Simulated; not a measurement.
# The gap of WSe2 (P6_3/mmc): a ladder of methods and an error budget, part 3 of 3

The study climbs from cheap functionals to G0W0 on WSe2 (P6_3/mmc) and then asks what each convergence step is worth.

Density functionals, hybrids, G0W0, plane waves, PAW. Known limits of the many-body steps: not at the basis limit; no spin-orbit coupling; coarse k mesh.

So far. Step 12 (G0W0, 6×6×2 mesh, 362 empty bands, screening to 120 eV): Against the run with 6×6×2 mesh, 128 empty bands, screening to 60 eV, the gap moves by +0.07 eV.

The database entry behind the starting cell differs from later determinations by our own check (a about 0.2 % long), so it need not match the best structure at ambient conditions.

In doubt: masses and optical values from hybrid runs of this build are listed as unsure (step 14), which bears on the screening that GW takes from such a start.

### Step 13. G0W0, 6×6×2 mesh, 780 empty bands, screening to 200 eV

Level of this step: G0W0 on PBE, plane waves, PAW.

Input file input.yaml:

```yaml
crystal:
  lattice:
    - [3.29, 0.0, 0.0]
    - [-1.645, 2.8492235785, 0.0]
    - [0.0, 0.0, 12.97]
  atoms:
    - { symbol: W, position: [0.3333333333, 0.6666666667, 0.25] }
    - { symbol: W, position: [0.6666666667, 0.3333333333, 0.75] }
    - { symbol: Se, position: [0.3333333333, 0.6666666667, 0.621] }
    - { symbol: Se, position: [0.6666666667, 0.3333333333, 0.121] }
    - { symbol: Se, position: [0.3333333333, 0.6666666667, 0.879] }
    - { symbol: Se, position: [0.6666666667, 0.3333333333, 0.379] }
kpoints:
  mp_grid: { grid: [6, 6, 2] }
hamiltonian:
  xc: pbe
scf:
  occupations: { method: fixed }
gw:
  n_empty_bands: 780
  ecut_chi: 200.0
  qp_bands: [v2, c2]
  qp_kpoints: band_edges
  screening: { model: contour_deformation }
```

Command:

```
$ dft run input.yaml --threads 3 --pin off --max-ram 92160MiB --backend cuda --events-out ev --progress --plain --runs-dir out --devices 1 --max-vram 13GiB  # rebuilt from the run's record
```

Numbers of over 12 decimals in the logs are rounded to 6 here.

Log:

```text
GPUs: using 1 of 1 available (devices: 1).
[...]
GPU FFT provider: cuFFT
GPU libraries: cuBLAS 13.8.2, cuFFT 12.4.0, cuSOLVER 12.3.4
Crystal: 6 atoms, lattice volume = 121.580 Å³
Basis set: ecut = 420 eV, 2419 PW (Γ)
Bands: 56, of which v1, the nominal top of the filled ones, is band 46 counted from 1 (45 counted from 0)
Symmetry: 24 space group operations
[...]
k-points: 14 of 72
[...]
GPU buffer pool allocated for 51840 grid points (all kernels)
[...]
SCF iter   1: F=—  HF=-42649.193134 eV  |F-HF|=—  |Δ(HF+E_count)|=         —  Δρ=4.34e-3  dr2=5.50e-3  ethr=1.77e-3  ⟨swp⟩=4.9  Hψ=2498  notcnv=0  defer=92
[...]
SCF iter   6: F=-42649.206099 eV  HF=-42649.206099 eV  |F-HF|=3.65e-8  |Δ(HF+E_count)|=   2.01e-6  Δρ=5.87e-6  dr2=6.00e-8  ethr=1.09e-10  ⟨swp⟩=9.3  Hψ=2914  notcnv=0
SCF 1 converged in 6 iterations: F = -42649.206099 eV  dr2 = 6.00e-8
[...]
G₀W₀ screening: q 1/14
[... further progress lines ...]
SCF converged after 6 iterations
Free energy (F): -42649.206099 eV
[...]
Internal energy: -42649.206099 eV  (E = F + TS)
E sigma→0 (E₀):  -42649.206099 eV
Fermi energy:    12.956967 eV
[...]
--- Band table (eV; the first three rows and the last of 14) ---
  k-point 0: bands = [... 42 lower, 11.4570, 11.8525, 11.8899, 12.9570, 15.5966, 15.5966, 15.6471, 15.6471, ... 6 higher]
  k-point 1: bands = [... 42 lower, 11.4294, 11.4294, 12.7404, 12.7404, 15.6022, 15.6022, 15.6022, 15.6022, ... 6 higher]
  k-point 2: bands = [... 42 lower, 11.1115, 11.8714, 11.9044, 12.2882, 14.6109, 15.1432, 15.2162, 15.2868, ... 6 higher]
  k-point 13: bands = [... 42 lower, 10.2227, 10.2227, 12.6187, 12.6187, 14.2841, 14.2841, 15.3888, 15.3888, ... 6 higher]
[...]
0    45     11.8899   -18.1406     1.5216   -15.9334  0.7683    11.1956    11.2044  root
     0    46     12.9570   -19.3876     0.2625   -18.7647  0.7513    12.5952    12.5966  root
     0    47     15.5966   -13.8666    -4.2986   -18.2073  0.7555    15.6388    15.6387  root
     0    48     15.5966   -13.8666    -4.2986   -18.2073  0.7555    15.6388    15.6387  root
     1    45     12.7404   -19.0852     0.5066   -18.1680  0.7534    12.3278    12.3299  root
     1    46     12.7404   -19.0852     0.5066   -18.1680  0.7534    12.3278    12.3299  root
     1    47     15.6022   -13.8250    -4.2852   -18.1422  0.7544    15.6343    15.6342  root
     1    48     15.6022   -13.8250    -4.2852   -18.1422  0.7544    15.6343    15.6342  root
     2    45     11.9044   -18.2161     1.5036   -16.0438  0.7678    11.2277    11.2357  root
     2    46     12.2882   -19.0903     0.6488   -18.0623  0.7482    11.9069    11.9091  root
     2    47     14.6109   -13.3548    -4.0537   -17.3791  0.7582    14.5816    14.5816  root
     2    48     15.1432   -14.0259    -4.3937   -18.5019  0.7619    15.2256    15.2255  root
     3    45     12.2424   -19.0432     0.7584   -17.8777  0.7495    11.8327    11.8354  root
     3    46     12.2424   -19.0432     0.7584   -17.8777  0.7495    11.8327    11.8354  root
     3    47     14.8912   -13.7546    -4.1680   -17.9189  0.7551    14.8875    14.8875  root
     3    48     14.8912   -13.7546    -4.1680   -17.9189  0.7551    14.8875    14.8875  root
     8    45     11.8160   -19.3446     0.9829   -17.9753  0.7402    11.4266    11.4296  root
     8    46     11.8563   -19.4181     0.9743   -18.0391  0.7431    11.4485    11.4516  root
     8    47     13.9327   -13.0693    -3.7648   -16.7931  0.7632    13.8917    13.8917  root
     8    48     14.8184   -14.1614    -4.2467   -18.4269  0.7473    14.8372    14.8372  root
     9    45     11.8420   -19.3953     0.9752   -18.0233  0.7419    11.4423    11.4453  root
     9    46     11.8420   -19.3953     0.9752   -18.0233  0.7419    11.4423    11.4453  root
     9    47     14.3247   -13.6404    -3.9636   -17.5972  0.7592    14.3180    14.3180  root
     9    48     14.3247   -13.6404    -3.9636   -17.5972  0.7592    14.3180    14.3180  root
[...]
12    45     12.5131   -18.1546     0.3504   -17.4202  0.7509    12.1272    12.1291  root
    12    46     12.7588   -18.7791     0.2047   -18.2077  0.7509    12.3905    12.3920  root
    12    47     14.2840   -15.5743    -4.0708   -19.6941  0.7435    14.3331    14.3331  root
    12    48     14.2840   -15.5743    -4.0708   -19.6941  0.7435    14.3331    14.3331  root
    13    45     12.6187   -18.3733     0.2750   -17.7227  0.7512    12.2414    12.2431  root
    13    46     12.6187   -18.3733     0.2750   -17.7227  0.7512    12.2414    12.2431  root
    13    47     14.2841   -15.5713    -4.0707   -19.6909  0.7435    14.3332    14.3331  root
    13    48     14.2841   -15.5713    -4.0707   -19.6909  0.7435    14.3332    14.3331  root
```

Elapsed: 60 s, on 1 × NVIDIA H100 80GB HBM3 (shared by 6 runs) with 3 threads of AMD EPYC 7R13 (Zen 3), shared host; peak memory 3.1 GiB.

Numbers from this step:

| Item | Value |
| --- | --- |
| bands summed | 826 |
| RPA ε∞ on this mesh (eigenvalues) | 7.117, 15.25, 15.25 |
| plane waves in the screening matrix | 773 |
| q-points in the mesh | 72 |
| G0W0 gap on the mesh | 1.295 eV |
| k of the valence top | 0, 0, 0 |
| k of the conduction bottom | 0.1667, 0.1667, 0 |
| starting gap on the mesh | 0.9758 eV |
| Z at the valence top | 0.7513 |
| Z at the conduction bottom | 0.7632 |
| least direct G0W0 gap on the computed points | 1.941 eV |

Against the run with 6×6×2 mesh, 362 empty bands, screening to 120 eV, the gap moves by +0.03 eV.

Limits: finite bands, cutoff and mesh; no spin-orbit coupling; coarse k mesh. v1 is the top filled band, c1 the lowest empty one. The levels before and after the correction (eV, zero at the valence-band top of each column):

|  | conduction bottom | valence top |
| --- | --- | --- |
| Kohn-Sham | 0.98 | 0.00 |
| G0W0 | 1.30 | 0.00 |

|  | level | occupation | energy (eV) |
| --- | --- | --- | --- |
| Kohn-Sham | Γ v2 | 2 | -1.067 |
| Kohn-Sham | Γ v1 | 2 | 0.000 |
| Kohn-Sham | Γ c1-c2 | 0 | 2.640 |
| Kohn-Sham | (0.167 0.167 0) v2 | 2 | -1.141 |
| Kohn-Sham | (0.167 0.167 0) v1 | 2 | -1.101 |
| Kohn-Sham | (0.167 0.167 0) c1 | 0 | 0.976 |
| Kohn-Sham | (0.167 0.167 0) c2 | 0 | 1.861 |
| G0W0 | Γ v2 | 2 | -1.392 |
| G0W0 | Γ v1 | 2 | 0.000 |
| G0W0 | Γ c1-c2 | 0 | 3.042 |
| G0W0 | (0.167 0.167 0) v2 | 2 | -1.167 |
| G0W0 | (0.167 0.167 0) v1 | 2 | -1.145 |
| G0W0 | (0.167 0.167 0) c1 | 0 | 1.295 |
| G0W0 | (0.167 0.167 0) c2 | 0 | 2.241 |

The parts of the quasiparticle energy at the two band edges (eV; QP = start + Σx + Σc − Vxc):

| run | edge | start | Σx | Σc | Vxc | Z | QP |
| --- | --- | --- | --- | --- | --- | --- | --- |
| 174 bands | valence top | 12.96 | -19.39 | 0.87 | -18.76 | 0.76 | 13.21 |
| 174 bands | conduction bottom | 13.93 | -13.07 | -3.26 | -16.79 | 0.77 | 14.39 |
| 408 bands | valence top | 12.96 | -19.39 | 0.46 | -18.76 | 0.75 | 12.79 |
| 408 bands | conduction bottom | 13.93 | -13.07 | -3.60 | -16.79 | 0.76 | 14.06 |
| 826 bands | valence top | 12.96 | -19.39 | 0.26 | -18.76 | 0.75 | 12.60 |
| 826 bands | conduction bottom | 13.93 | -13.07 | -3.76 | -16.79 | 0.76 | 13.89 |

### Step 14. G0W0@HSE06, 6×6×2 mesh, 362 empty bands, screening to 120 eV

The same correction from a different start measures what one shot leaves open. Bands and cutoff differ from the step before, so it is read against an earlier run that matches them.

This step: G0W0 on HSE06, plane waves, PAW.

Changes to input.yaml since step 13:

```diff
@@ -15,3 +15,3 @@
 hamiltonian:
-  xc: pbe
+  xc: hse06
 scf:
@@ -19,4 +19,4 @@
 gw:
-  n_empty_bands: 780
-  ecut_chi: 200.0
+  n_empty_bands: 362
+  ecut_chi: 120
   qp_bands: [v2, c2]
```

Log:

```text
GPUs: using 1 of 1 available (devices: 1).
[...]
GPU FFT provider: cuFFT
GPU libraries: cuBLAS 13.8.2, cuFFT 12.4.0, cuSOLVER 12.3.4
Crystal: 6 atoms, lattice volume = 121.580 Å³
Basis set: ecut = 420 eV, 2419 PW (Γ)
Bands: 56, of which v1, the nominal top of the filled ones, is band 46 counted from 1 (45 counted from 0)
Symmetry: 24 space group operations
[...]
k-points: 14 of 72
[...]
1    47     15.9102   -13.6360    -4.0145   -17.6997  0.7790    15.9595    15.9594  root
     1    48     15.9102   -13.6360    -4.0145   -17.6997  0.7790    15.9595    15.9594  root
[...]
13    45     12.2767   -18.2492     0.4028   -17.8378  0.7778    12.2681    12.2681  root
    13    46     12.2767   -18.2492     0.4028   -17.8378  0.7778    12.2681    12.2681  root
    13    47     14.4099   -15.4094    -3.7685   -19.2903  0.7716    14.5225    14.5223  root
    13    48     14.4099   -15.4094    -3.7685   -19.2903  0.7716    14.5225    14.5223  root
[key lines of the parts left out:]
Free energy (F): -42657.166890 eV
Fermi energy:    12.633944 eV
```

It took 66 s on 1 × NVIDIA H100 80GB HBM3 (shared by 6 runs) with 3 threads; peak memory 2.2 GiB.

Numbers from this step:

```
bands summed                                 : 408
RPA ε∞ on this mesh (eigenvalues)            : 5.875, 12.18, 12.18
plane waves in the screening matrix          : 341
G0W0 gap on the mesh                         : 1.445 eV
k of the valence top                         : 0, 0, 0
k of the conduction bottom                   : 0.1667, 0.1667, 0
starting gap on the mesh                     : 1.446 eV
least direct G0W0 gap on the computed points : 2.096 eV
```

Against the run with 6×6×2 mesh, 362 empty bands, screening to 120 eV on PBE, the gap moves by +0.18 eV, while the start moved by +0.47 eV.

### Step 15. G0W0@PBE, 6×6×2 mesh, 362 empty bands, screening to 120 eV, plasmon pole

A plasmon pole stands in for the full frequency dependence of the screening; this run shows what that costs in accuracy.

This step: G0W0 on PBE, plane waves, PAW.

Changes to input.yaml since step 14:

```diff
@@ -15,3 +15,3 @@
 hamiltonian:
-  xc: hse06
+  xc: pbe
 scf:
@@ -23,2 +23,2 @@
   qp_kpoints: band_edges
-  screening: { model: contour_deformation }
+  screening: { model: godby_needs }
```

Log:

```text
GPUs: using 1 of 1 available (devices: 1).
[...]
GPU FFT provider: cuFFT
GPU libraries: cuBLAS 13.8.2, cuFFT 12.4.0, cuSOLVER 12.3.4
Crystal: 6 atoms, lattice volume = 121.580 Å³
Basis set: ecut = 420 eV, 2419 PW (Γ)
Bands: 56, of which v1, the nominal top of the filled ones, is band 46 counted from 1 (45 counted from 0)
Symmetry: 24 space group operations
[...]
k-points: 14 of 72
[...]
1    48     15.6022   -13.8250    -4.0541   -18.1422  0.7993    15.8657    15.8653  root
[...]
13    45     12.6187   -18.3733     0.3894   -17.7227  0.7945    12.3574    12.3576  root
    13    46     12.6187   -18.3733     0.3894   -17.7227  0.7945    12.3574    12.3576  root
    13    47     14.2841   -15.5713    -3.8595   -19.6909  0.7930    14.5445    14.5442  root
    13    48     14.2841   -15.5713    -3.8595   -19.6909  0.7930    14.5445    14.5442  root
[key lines of the parts left out:]
SCF converged after 6 iterations
Free energy (F): -42649.206099 eV
Fermi energy:    12.956967 eV
```

Run time: 34 s. Hardware: 1 × NVIDIA H100 80GB HBM3 (shared by 6 runs) with 3 threads; peak memory 2.3 GiB.

This step gave:

```
bands summed                                 : 408
plasmon-pole fit frequency                   : 32.30 eV
RPA ε∞ on this mesh (eigenvalues)            : 7.125, 15.37, 15.37
plane waves in the screening matrix          : 341
G0W0 gap on the mesh                         : 1.277 eV
k of the valence top                         : 0, 0, 0
k of the conduction bottom                   : 0.1667, 0.1667, 0
starting gap on the mesh                     : 0.9758 eV
least direct G0W0 gap on the computed points : 2.019 eV
```

Against the run with 6×6×2 mesh, 362 empty bands, screening to 120 eV, the gap moves by +0.017 eV.

### Step 16. G0W0@PBE, 6×6×2 mesh, 362 empty bands, screening to 120 eV, hard PAW files

Other atomic data (hard PAW) test the pseudisation: the cutoff goes from 420 to 760 eV and the valence electrons from 92 to 120, which opens shells that were frozen.

Changes to input.yaml since step 15:

```diff
@@ -16,2 +16,3 @@
   xc: pbe
+  pseudopotentials: { kind: paw, source: dft }
 scf:
@@ -23,2 +24,2 @@
   qp_kpoints: band_edges
-  screening: { model: godby_needs }
+  screening: { model: contour_deformation }
```

Log:

```text
GPUs: using 1 of 1 available (devices: 1).
[...]
GPU FFT provider: cuFFT
GPU libraries: cuBLAS 13.8.2, cuFFT 12.4.0, cuSOLVER 12.3.4
Crystal: 6 atoms, lattice volume = 121.580 Å³
Basis set: ecut = 760 eV, 5861 PW (Γ)
Bands: 72, of which v1, the nominal top of the filled ones, is band 60 counted from 1 (59 counted from 0)
Symmetry: 24 space group operations
[...]
k-points: 14 of 72
[...]
1    62     17.5663   -13.8598    -4.0865   -18.1698  0.7550    17.7908    17.7898  root
[...]
13    59     14.5838   -18.3914     0.4567   -17.7336  0.7528    14.3822    14.3827  root
    13    60     14.5838   -18.3914     0.4567   -17.7336  0.7528    14.3822    14.3827  root
    13    61     16.2499   -15.5769    -3.8767   -19.6915  0.7464    16.4886    16.4877  root
    13    62     16.2499   -15.5769    -3.8767   -19.6915  0.7464    16.4886    16.4877  root
[key lines of the parts left out:]
SCF converged after 10 iterations
Free energy (F): -57642.162479 eV
Fermi energy:    14.919853 eV
```

Run time: 49 s. Hardware: 1 × NVIDIA H100 80GB HBM3 (shared by 6 runs) with 3 threads; peak memory 2.1 GiB.

Numbers from this step:

```
bands summed                                 : 422
RPA ε∞ on this mesh (eigenvalues)            : 7.125, 15.37, 15.37
plane waves in the screening matrix          : 341
G0W0 gap on the mesh                         : 1.261 eV
k of the valence top                         : 0, 0, 0
k of the conduction bottom                   : 0.1667, 0.1667, 0
starting gap on the mesh                     : 0.9770 eV
least direct G0W0 gap on the computed points : 1.947 eV
```

Against the run with 6×6×2 mesh, 362 empty bands, screening to 120 eV, the gap moves by +0.0004 eV.

### Step 17. G0W0@PBEsol, 6×6×2 mesh, 362 empty bands, screening to 120 eV

This step: G0W0 on PBEsol, plane waves, PAW.

Changes to input.yaml since step 16:

```diff
@@ -15,4 +15,3 @@
 hamiltonian:
-  xc: pbe
-  pseudopotentials: { kind: paw, source: dft }
+  xc: pbesol
 scf:
```

Log:

```text
GPUs: using 1 of 1 available (devices: 1).
[...]
GPU FFT provider: cuFFT
GPU libraries: cuBLAS 13.8.2, cuFFT 12.4.0, cuSOLVER 12.3.4
Crystal: 6 atoms, lattice volume = 121.580 Å³
Basis set: ecut = 420 eV, 2419 PW (Γ)
Bands: 56, of which v1, the nominal top of the filled ones, is band 46 counted from 1 (45 counted from 0)
Symmetry: 24 space group operations
[...]
k-points: 14 of 72
[...]
1    48     15.4580   -13.8023    -4.1198   -18.2320  0.7549    15.7697    15.7678  root
[...]
13    45     12.4629   -18.3280     0.4092   -17.8353  0.7529    12.3794    12.3795  root
    13    46     12.4629   -18.3280     0.4092   -17.8353  0.7529    12.3794    12.3795  root
    13    47     14.1249   -15.5336    -3.9299   -19.8185  0.7465    14.4820    14.4799  root
    13    48     14.1249   -15.5336    -3.9299   -19.8185  0.7465    14.4820    14.4799  root
[key lines of the parts left out:]
SCF converged after 7 iterations
Free energy (F): -42213.519961 eV
Fermi energy:    12.811455 eV
```

The job ended after 26 s (1 × NVIDIA H100 80GB HBM3 (shared by 6 runs) with 3 threads; peak memory 1.6 GiB).

This step gave:

```
bands summed                                 : 408
RPA ε∞ on this mesh (eigenvalues)            : 7.371, 15.58, 15.58
plane waves in the screening matrix          : 341
G0W0 gap on the mesh                         : 1.244 eV
k of the valence top                         : 0, 0, 0
k of the conduction bottom                   : 0.1667, 0.1667, 0
starting gap on the mesh                     : 0.9402 eV
least direct G0W0 gap on the computed points : 1.941 eV
```

Against the run with 6×6×2 mesh, 362 empty bands, screening to 120 eV on HSE06, the gap moves by −0.20 eV, while the start moved by −0.51 eV.

### Step 18. The ladder

Times are wall times on 1 × NVIDIA H100 80GB HBM3 (shared by 6 runs) with 3 threads of AMD EPYC 7R13 (Zen 3), shared host, good to a factor of about two. G0W0 rows are gaps on the mesh, lowered by the amount that the mesh misses the start's edges, a rough step that assumes the same correction there.

| level | gap (eV) | least direct gap (eV) | time |
| --- | --- | --- | --- |
| PBE | 0.97 | 1.53 | 9.3 s |
| LDA | 0.92 | 1.51 | 3.4 s |
| PBEsol | 0.94 | 1.52 | 4.6 s |
| PBE+SOC | 0.90 | 1.31 | 8.2 s |
| r2SCAN | 1.10 | 1.65 | 7.5 s |
| HSE06 | 1.45 | 1.98 | 25 s |
| PBE0 | 2.09 | 2.63 | 23 s |
| DDH-PBE0 | 1.32 | 1.87 | 70 s |
| G0W0@PBE (128 empty bands) | 1.19 | - | 16 s |
| G0W0@PBE (362 empty bands) | 1.26 | - | 39 s |
| G0W0@PBE (780 empty bands) | 1.30 | - | 60 s |
| G0W0@HSE06 (362 empty bands) | 1.45 | - | 66 s |
| G0W0@PBE (362 empty bands, plasmon pole) | 1.28 | - | 34 s |
| G0W0@PBE (362 empty bands, hard PAW) | 1.26 | - | 49 s |
| G0W0@PBEsol (362 empty bands) | 1.24 | - | 26 s |

### Step 19. Adding up the best estimate

| term | eV | running total (eV) |
| --- | --- | --- |
| G0W0 on the mesh, top rung | 1.295 | 1.295 |
| to the limit, by a line in one over the bands through the two top rungs | +0.034 | 1.329 |
| spin-orbit change, from PBE | −0.070 | 1.259 |

Changes that are not added in, each against a run with equal bands and cutoff:

| change | eV |
| --- | --- |
| start HSE06 | +0.18 |
| plasmon pole in place of full frequency | +0.02 |
| hard PAW files | +0.0004 |
| start PBEsol | −0.02 |

### Step 20. Outcome

| Item | Value |
| --- | --- |
| PBE gap | 0.97 eV, indirect |
| HSE06 | 1.45 eV |
| PBE0 | 2.09 eV |
| DDH-PBE0 | 1.32 eV |
| G0W0, top rung on the mesh | 1.30 eV |
| best estimate, G0W0@PBE with spin-orbit change | 1.26 eV |
| GW settings of the top rung | 6×6×2 mesh, 780 empty bands, screening to 200 eV |
| known limits | one-shot GW, static lattice; one k mesh, untested; coarse k mesh |

The best estimate for G0W0@PBE is 1.26 eV, indirect by PBE+SOC, against 0.90 eV at the start (both with spin-orbit coupling). The pair of rungs below gives a limit −0.01 eV away. Of the changes left open the largest, +0.18 eV, comes from starting at HSE06. Among the functionals DDH-PBE0 comes nearest: −0.01 eV from the estimate without its spin-orbit term (1.33 eV). That ranking leans on the start chosen for G0W0. The RPA ε∞ on the GW mesh averages 12.5 against 12.6 from perturbation theory, which takes a denser mesh of its own and holds the xc response as well. All runs took 8.1 min, 60 % of it in G0W0. The 6×6×2 mesh is coarse for this cell (its supercell is 20 Å along the shortest edge). The RPA ε∞ on it, from the PBE start, is 7.12 and 15.25; such meshes misread the long-range screening, most where the gap is narrow.

[Paths, hosts, dates, memory and timing lines, banners, echoed tables and standing remarks are left out of the program output.]

[Logs are printed without paths, hosts, clocks, repeated set-up lines and the standing remarks that a program may print on its own settings, such as how far it seeks lower states.]

[Runs of the session that timed out or met a known fault of the program may be left out.]

[Cells called generated may have been cut or substituted from an entry of the Crystallography Open Database or the Materials Project.]

[Hosts, paths, dates, database ids (printed as entryN), source tags and the programs' standing remarks are cut or masked in the printed files.]
